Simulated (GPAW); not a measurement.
**How the form of the self-energy moves the gap of CaO2 (I4/mmm)**

It takes space group I4/mmm (No. 139, tetragonal). Conventional cell: a = 3.280 Å, b = 3.280 Å, c = 6.715 Å, α = 90.00°, β = 90.00°, γ = 90.00°. Nearest to Ca lie 10 O at 2.44 to 2.61 Å. Nearest to O lie 1 O at 1.50 Å and 5 Ca at 2.44 to 2.61 Å. Farther neighbours and most contacts between anions are not listed.

```xyz
3
Lattice="-1.6401 1.6401 3.3576 1.6401 -1.6401 3.3576 1.6401 1.6401 -3.3576" Properties=species:S:1:pos:R:3 pbc="T T T"
Ca    0.0000    0.0000    3.3576
O     0.0000    0.0000    5.9627
O     0.0000    0.0000    0.7524
```

| Quantity | Value |
| --- | --- |
| method | DFT, LDA, plane waves, PAW (and 3 further levels or steps) |
| program | GPAW 26.7.0 |
| settings of one run | cutoff 600 eV, GPAW PAW setups 1.2.1 data release, 4×4×4 k-mesh, nbands 131 |
| cost | 6 runs, 3.2 min in all on 4 MPI ranks of Arm Neoverse V1, shared host (the runs of this entry) |
| notes | The cell and positions are those that the Materials Project relaxed with its own functionals (PBE, PBE+U or r2SCAN), kept fixed. Bands and cutoff are finite, so the gap is not at the basis limit. The miss can reach some tenths of an eV and take either sign; the mesh is an error of its own. The program warns of a poor linear fit in the extrapolation of some level, so the extrapolated values are rough. The 4×4×4 mesh is coarse for this cell, which bears on the long-range parts of exchange and screening. |
| G0W0, Godby-Needs plasmon pole | 5.901 eV |
| one-shot HSE06 | 5.340 eV |
| G0W0, extrapolated in the cutoff | 5.800 eV |
| one-shot PBE0 | 6.145 eV |
| G0W0, full frequency, Hilbert transform | 5.759 eV |
| known limits | not at the basis limit; coarse k mesh |

One-shot HSE06: −0.561 eV against G0W0, Godby-Needs plasmon pole. G0W0, extrapolated in the cutoff: −0.101 eV against G0W0, Godby-Needs plasmon pole, at other bands or cutoff, so not like for like.

[Paths, hosts, dates, memory and timing lines, banners, echoed tables and standing remarks are left out of the program output.]

[Logs are printed without paths, hosts, clocks, repeated set-up lines and the standing remarks that a program may print on its own settings, such as how far it seeks lower states.]

[Runs of the session that timed out or met a known fault of the program may be left out.]

[Hosts, paths, dates, database ids (printed as entryN), source tags and the programs' standing remarks are cut or masked in the printed files.]
